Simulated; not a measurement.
## SnTe (Fm-3m) under uniaxial strain along [001]

Wanted: the shifts of the zone-centre modes of SnTe (Fm-3m) with strain.

Calculated with an electronic-structure code; DFT LDA, scalar-relativistic, plane waves, PAW; PAW set soft_1.

Most raw output is cut from this account.

The database entry behind the starting cell differs from later determinations by our own check (about 0.3 % short), so it need not match the best structure at ambient conditions.

### Step 1. Set-up

Symmetry: Fm-3m, No. 225, cubic system. Conventional cell: a = 6.302 Å, b = 6.302 Å, c = 6.302 Å, α = 90.00°, β = 90.00°, γ = 90.00°. Nearest to Sn lie 6 Te at 3.15 Å. Nearest to Te lie 6 Sn at 3.15 Å. Farther neighbours and most contacts between anions are not listed.

### Step 2. Bringing the structure to rest

Harmonic phonons are second derivatives at a point where the forces vanish, and they are wanted at zero stress, so atoms and cell are relaxed first.

Contents of input.yaml:

```yaml
crystal:
  lattice:
    - [0.0, 3.15085, 3.15085]
    - [3.15085, 0.0, 3.15085]
    - [3.15085, 3.15085, 0.0]
  atoms:
    - { symbol: Sn, position: [0.0, 0.0, 0.0] }
    - { symbol: Te, position: [0.5, 0.5, 0.5] }
kpoints:
  mp_grid: { grid: [10, 10, 10] }
hamiltonian:
  xc: lda
  pseudopotentials: { kind: paw, paw: { folder: soft_1 }, xc_functional: pbe }
scf:
  occupations: { method: gaussian, width: 0.01 }
output:
  forces: true
  stress: true
  eigenvalues: true
relax:
  adjacent_minimum: "off"
  f_tol: 0.005
  max_steps: 80
  cell: { stress_tol: 0.05 }
```

Launch:

```console
dft run input.yaml --threads 4 --pin off --max-ram 10240MiB --backend cpu --events-out ev --progress --plain --runs-dir out
```

It took 4.5 s on 4 threads of Arm Neoverse V1, shared host; peak memory 0.37 GiB.

The steps of the relaxation:

| step | energy less that of the first step (eV) | largest force component (eV/Å) | pressure (GPa) | volume (Å³) |
| --- | --- | --- | --- | --- |
| 1 | 0.0000 | 0.0000 | -1.50 | 62.56 |
| 2 | -0.0084 | 0.0000 | 0.64 | 59.87 |
| 3 | -0.0097 | 0.0000 | -0.03 | 60.65 |
| 4* | -0.0094 | 0.0000 | -0.04 | 60.65 |

Relaxation steps marked * repeat the geometry before them on a plane-wave basis chosen anew for their cell, so energy and pressure can jump there.

The run keeps the 48 symmetry operations that it works with, so distortions that break them were not tested.

| conventional cell, symmetrised | before | after | change |
| --- | --- | --- | --- |
| a (Å) | 6.302 | 6.237 | -1.0 % |
| b (Å) | 6.302 | 6.237 | -1.0 % |
| c (Å) | 6.302 | 6.237 | -1.0 % |
| volume (Å³/atom) | 31.28 | 30.33 | -3.1 % |

The relaxed structure:

```cif
data_structure
_symmetry_space_group_name_H-M 'P 1'
_symmetry_Int_Tables_number 1
_cell_length_a 4.4102
_cell_length_b 4.4102
_cell_length_c 4.4102
_cell_angle_alpha 60.000
_cell_angle_beta 60.000
_cell_angle_gamma 60.000
_cell_volume 60.65
loop_
_atom_site_label
_atom_site_type_symbol
_atom_site_fract_x
_atom_site_fract_y
_atom_site_fract_z
_atom_site_occupancy
Sn1 Sn 0.00000 0.00000 0.00000 1
Te2 Te 0.50000 0.50000 0.50000 1
```

Numbers from this step:

```
pressure          : -0.03638 GPa
gap on the k-mesh : 0.1962 eV
volume per atom   : 30.33 Å³
```

In this step the volume went from 31.28 to 30.33 Å³/atom.

### Step 3. Tight relaxation

Phonons need small forces and stress, so the relaxation is finished with tight tolerances on 12×12×12 k points.

input.yaml, the sections that differ from step 2:

```yaml
crystal:
  lattice:
    - [0.0, 3.1184625018, 3.1184625018]
    - [3.1184625018, 0.0, 3.1184625018]
    - [3.1184625018, 3.1184625018, 0.0]
  atoms:
    - { symbol: Sn, position: [0.0, 0.0, 0.0] }
    - { symbol: Te, position: [0.5, 0.5, 0.5] }
kpoints:
  mp_grid: { grid: [12, 12, 12] }
relax:
  adjacent_minimum: "off"
  f_tol: 0.001
  max_steps: 60
  cell: { stress_tol: 0.01 }
# hamiltonian, scf, output: as in step 2
```

Run time: 6.5 s. Hardware: 4 threads; peak memory 0.4 GiB; 23 s of CPU time.

Little changed from the start: no atom moved by 0.005 Å and no cell edge by 0.1 %.

This step gave:

* pressure: -5.90e-5 GPa
* gap on the k-mesh: 0.1982 eV
* volume per atom: 30.31 Å³

The forces vanish by symmetry and the pressure is 0.000 GPa, within the tolerances set. The cell now holds 30.31 Å³/atom.

### Step 4. Zone-centre response at rest

The force constants come from the linear response of the density to a displacement.

The modes at rest are the reference of the series.

input.yaml, the sections that differ from step 3:

```yaml
crystal:
  lattice:
    - [0.0, 3.117845228, 3.117845228]
    - [3.117845228, 0.0, 3.117845228]
    - [3.117845228, 3.117845228, 0.0]
  atoms:
    - { symbol: Sn, position: [0.0, 0.0, 0.0] }
    - { symbol: Te, position: [0.5, 0.5, 0.5] }
output:
  eigenvalues: true
phonons:
  method: dfpt
# kpoints, hamiltonian, scf: as in step 3
# relax: removed
```

The job ended after 15 s (4 threads; peak memory 0.77 GiB).

Numbers from this step:

```
sum-rule residual before enforcement                    : 8.25e-5 eV/Å²
point group                                             : m-3m
highest optical mode at the zone centre (no LO-TO term) : 28.68 cm⁻¹
lowest optical zone-centre mode                         : 28.68 cm⁻¹
```

Without the LO-TO term. Patterns of degenerate modes are one choice out of their space. The modes at Γ (shares of kinetic energy by element, %):

| mode | frequency (cm⁻¹) | symmetry | Sn % | Te % |
| --- | --- | --- | --- | --- |
| 1 | 0.0 | acoustic | 48 | 52 |
| 2 | 0.0 | acoustic | 48 | 52 |
| 3 | 0.0 | acoustic | 48 | 52 |
| 4 | 28.7 | T1u | 52 | 48 |
| 5 | 28.7 | T1u | 52 | 48 |
| 6 | 28.7 | T1u | 52 | 48 |

Displacements in mode 4 (28.7 cm⁻¹), the largest set to 1:
```
Sn1  0.00  0.00  1.00
Te2  0.00  0.00 -0.93
```

Before it was imposed, the acoustic sum rule was missed by 8.2e-5 eV/Å². Small misses are needed for a sound result but don't prove that mesh and cutoff are converged. The lowest optical mode is real, 28.7 cm⁻¹.

### Step 5. A member of the series: uniaxial strain of +4 % along [001]

The cell takes a uniaxial strain of +4 % along [001]. The strained length and the angles are held, while the rest of the cell and the atoms relax.

input.yaml, the sections that differ from step 4:

```yaml
crystal:
  lattice:
    - [0.0, 3.115623382, 3.2425590372]
    - [3.115623382, 0.0, 3.2425590372]
    - [3.115623382, 3.115623382, 0.0]
  atoms:
    - { symbol: Sn, position: [0.0, 0.0, 0.0] }
    - { symbol: Te, position: [0.5, 0.5, 0.5] }
  conventional_axes: [[-1, 1, 1], [1, -1, 1], [1, 1, -1]]
output:
  forces: true
  stress: true
  eigenvalues: true
relax:
  adjacent_minimum: "off"
  f_tol: 0.001
  max_steps: 60
  cell: { stress_tol: 0.01, fix: [c, angles] }
# kpoints, hamiltonian, scf: as in step 4
# phonons: removed
```

Elapsed: 12 s, on 4 threads; peak memory 0.47 GiB.

Little changed from the start: no atom moved by 0.005 Å and no cell edge by 0.1 %.

Numbers from this step:

- pressure: -1.519 GPa
- gap on the k-mesh: 0.1809 eV
- volume per atom: 31.46 Å³

The forces vanish by symmetry.

### Step 6. Modes of this member: uniaxial strain of +4 % along [001]

The zone-centre modes follow for uniaxial strain of +4 % along [001].

input.yaml, the sections that differ from step 5:

```yaml
crystal:
  lattice:
    - [0.0, 3.1147237299, 3.2425590372]
    - [3.1147237299, 0.0, 3.2425590372]
    - [3.1147237299, 3.1147237299, 0.0]
  atoms:
    - { symbol: Sn, position: [0.0, 0.0, 0.0] }
    - { symbol: Te, position: [0.5, 0.5, 0.5] }
output:
  eigenvalues: true
phonons:
  method: dfpt
# kpoints, hamiltonian, scf: as in step 5
# relax: removed
```

Wall time 37 s (4 threads); peak memory 1.1 GiB.

Numbers from this step:

- sum-rule residual before enforcement: 1.37e-4 eV/Å²
- point group: 4/mmm
- highest optical mode at the zone centre (no LO-TO term): 19 cm⁻¹
- lowest optical zone-centre mode: -54.08 cm⁻¹

Without the LO-TO term. Patterns of degenerate modes are one choice out of their space. Modes at Γ, with each element's share of the kinetic energy (negative means imaginary):

| mode | frequency (cm⁻¹) | symmetry | Sn % | Te % |
| --- | --- | --- | --- | --- |
| 1 | -54.1 | A2u | 52 | 48 |
| 2 | 0.0 | acoustic | 48 | 52 |
| 3 | 0.0 | acoustic | 48 | 52 |
| 4 | 0.0 | acoustic | 48 | 52 |
| 5 | 19.0 | Eu | 52 | 48 |
| 6 | 19.0 | Eu | 52 | 48 |

Displacements in mode 1 (-54.1 cm⁻¹), the largest set to 1:
```
Sn1  0.00  0.00  1.00
Te2  0.00  0.00 -0.93
```

Displacements in mode 5 (19.0 cm⁻¹), the largest set to 1:
```
Sn1  0.00  1.00  0.00
Te2  0.00 -0.93  0.00
```

Without the LO-TO term the lowest optical mode is imaginary, 54.1i cm⁻¹, so the energy falls along it, and the highest lies at 19.0 cm⁻¹.

Between step 4 and this run (strain 4 %) the value for the highest optical mode at the zone centre (no LO-TO term) moves from 28.7 cm⁻¹ to 19 cm⁻¹ (-34 %).

### Step 7. Relaxation of a member: uniaxial strain of -4 % along [001]

The cell takes a uniaxial strain of -4 % along [001]. The strained length and the angles are held, while the rest of the cell and the atoms relax.

input.yaml, the sections that differ from step 6:

```yaml
crystal:
  lattice:
    - [0.0, 3.1193732932, 2.9931314189]
    - [3.1193732932, 0.0, 2.9931314189]
    - [3.1193732932, 3.1193732932, 0.0]
  atoms:
    - { symbol: Sn, position: [0.0, 0.0, 0.0] }
    - { symbol: Te, position: [0.5, 0.5, 0.5] }
  conventional_axes: [[-1, 1, 1], [1, -1, 1], [1, 1, -1]]
output:
  forces: true
  stress: true
  eigenvalues: true
relax:
  adjacent_minimum: "off"
  f_tol: 0.001
  max_steps: 60
  cell: { stress_tol: 0.01, fix: [c, angles] }
# kpoints, hamiltonian, scf: as in step 6
# phonons: removed
```

Run time: 5.9 s. Hardware: 4 threads; peak memory 0.46 GiB.

Little changed from the start: no atom moved by 0.005 Å and no cell edge by 0.1 %.

This step gave:

| Item | Value |
| --- | --- |
| pressure | 2.485 GPa |
| gap on the k-mesh | 0.2816 eV |
| volume per atom | 29.12 Å³ |

The forces vanish by symmetry.

### Step 8. Zone-centre modes of the member: uniaxial strain of -4 % along [001]

The zone-centre modes follow for uniaxial strain of -4 % along [001].

input.yaml, the sections that differ from step 7:

```yaml
crystal:
  lattice:
    - [0.0, 3.1193732932, 2.9931314189]
    - [3.1193732932, 0.0, 2.9931314189]
    - [3.1193732932, 3.1193732932, 0.0]
  atoms:
    - { symbol: Sn, position: [0.0, 0.0, 0.0] }
    - { symbol: Te, position: [0.5, 0.5, 0.5] }
scf:
  occupations: { method: fixed }
output:
  eigenvalues: true
phonons:
  method: dfpt
# kpoints, hamiltonian: as in step 7
# relax: removed
```

Wall time 34 s (4 threads); peak memory 1.1 GiB; 2 min of CPU time.

This step gave:

```yaml
sum_rule_residual_before_enforcement: 1.53e-4 eV/Å²
highest_optical_mode_at_the_zone_centre_no_lo_to_term: 77.45 cm⁻¹
lowest_optical_zone_centre_mode: 37.64 cm⁻¹
```

Without the LO-TO term. Patterns of degenerate modes are one choice out of their space. Modes at Γ, with each element's share of the kinetic energy:

| mode | frequency (cm⁻¹) | symmetry | Sn % | Te % |
| --- | --- | --- | --- | --- |
| 1 | 0.0 | acoustic | 48 | 52 |
| 2 | 0.0 | acoustic | 48 | 52 |
| 3 | 0.0 | acoustic | 48 | 52 |
| 4 | 37.6 | Eu | 52 | 48 |
| 5 | 37.6 | Eu | 52 | 48 |
| 6 | 77.5 | A2u | 52 | 48 |

Displacements in mode 5 (37.6 cm⁻¹), the largest set to 1:
```
Sn1  0.00  1.00  0.00
Te2  0.00 -0.93  0.00
```

Displacements in mode 6 (77.5 cm⁻¹), the largest set to 1:
```
Sn1  0.00  0.00  1.00
Te2  0.00  0.00 -0.93
```

Without the LO-TO term the lowest optical mode is real, 37.6 cm⁻¹, and the highest lies at 77.5 cm⁻¹.

Between step 4 and this run (occupations fixed and strain -4 %) the value for the highest optical mode at the zone centre (no LO-TO term) moves from 28.7 cm⁻¹ to 77.5 cm⁻¹ (+170 %).

### Step 9. All members side by side

The members are set side by side, also those not shown above.

Stress is positive in compression; energies are extrapolated to zero smearing, and E0 is that at rest; imaginary frequencies occur in the series; the edges not held and the atoms are relaxed in each cell. State of the crystal along the series:

| strain (%) | stress along the axis (GPa) | free strain along [100] (%) | free strain along [010] (%) | E - E0 (meV/atom) | gap on mesh (eV) |
| --- | --- | --- | --- | --- | --- |
| -4 | 7.445 | 0.04901 | 0.04901 | 26.06 | 0.2816 |
| -3 | 5.26 | 0.04901 | 0.04901 | 14.07 | 0.2937 |
| -2 | 3.3 | 0.03207 | 0.03207 | 5.999 | 0.2868 |
| -1 | 1.552 | 0.01775 | 0.01775 | 1.44 | 0.2346 |
| 0 | -5.90e-5 | 0 | 0 | 0 | 0.1982 |
| 1 | -1.372 | -0.02107 | -0.02107 | 1.324 | 0.177 |
| 2 | -2.579 | -0.04493 | -0.04493 | 5.083 | 0.1691 |
| 3 | -3.636 | -0.07126 | -0.07126 | 10.98 | 0.1713 |
| 4 | -4.556 | -0.1001 | -0.1001 | 18.73 | 0.1809 |

Optical modes are counted from below at rest and tracked from member to member by their patterns, and modes that stay within 0.3 cm⁻¹ of each other stand once; labels, where given, are those at rest; imaginary frequencies occur in the series; the edges not held and the atoms are relaxed in each cell. Optical modes along the series:

| strain (%) | optical mode 1 T1u, singlet (cm⁻¹) | optical mode 2 T1u, doublet (cm⁻¹) |
| --- | --- | --- |
| -4 | 77.45 | 37.64 |
| -3 | 67.93 | 35.83 |
| -2 | 57.2 | 33.91 |
| -1 | 44.74 | 31.45 |
| 0 | 28.68 | 28.68 |
| 1 | -15.95 | 25.91 |
| 2 | -35.08 | 23.43 |
| 3 | -46.01 | 21.23 |
| 4 | -54.08 | 19 |

Value and slope at zero strain of a cubic (a lower polynomial where under five rows exist) through the rows within 2 % of rest. Slopes at rest:

| mode | frequency (cm⁻¹) | shift per percent of strain (cm⁻¹) | shift per GPa of compressive stress (cm⁻¹) |
| --- | --- | --- | --- |
| optical mode 2 T1u, doublet | 28.7 | -2.82 | 1.93 |

### Step 10. Summary of results

```yaml
members: 9
highest_optical_mode_at_the_zone_centre_no_lo_to_term_at_rest: 28.68 cm⁻¹
young_s_modulus_along_001: 146 GPa
optical_mode_2_t1u_doublet_shift_per_percent: -2.82 cm⁻¹
```

In words: The stress changes by 1.46 GPa for each percent, a Young’s modulus of 146 GPa along [001]. For each percent the free edge responds with -0.02 %. The strain lowers the symmetry: the level at 28.7 cm⁻¹ splits, into 77.5 and 37.6 cm⁻¹ at -4 %. The fastest shift in the table of slopes is -2.8 cm⁻¹ for each percent (optical mode 2 T1u, doublet), or 1.9 cm⁻¹ for each GPa of compressive stress. For small strain, the measured shift of a line that Raman or infrared light can see, divided by its slope, estimates the stress, if the state of stress is of this kind. A mode is imaginary at strain (%) 1, 2, 3 and 4, where this structure is not a minimum. These are harmonic frequencies at zero temperature: anharmonic shifts, linewidths and thermal expansion are left out. Spin-orbit coupling is left out, which can matter for the heavy elements here. The PAW files were made for PBE; the program adapts parts of them to the functional of the run, but their partial waves stay those of PBE, an approximation that was not tested in this session. Only the zone centre was solved, so an instability at another wavevector cannot show here.

[Logs are printed without paths, hosts, clocks, repeated set-up lines and the standing remarks that a program may print on its own settings, such as how far it seeks lower states.]

[Hosts, paths, dates, database ids (printed as entryN), source tags and the programs' standing remarks are cut or masked in the printed files.]
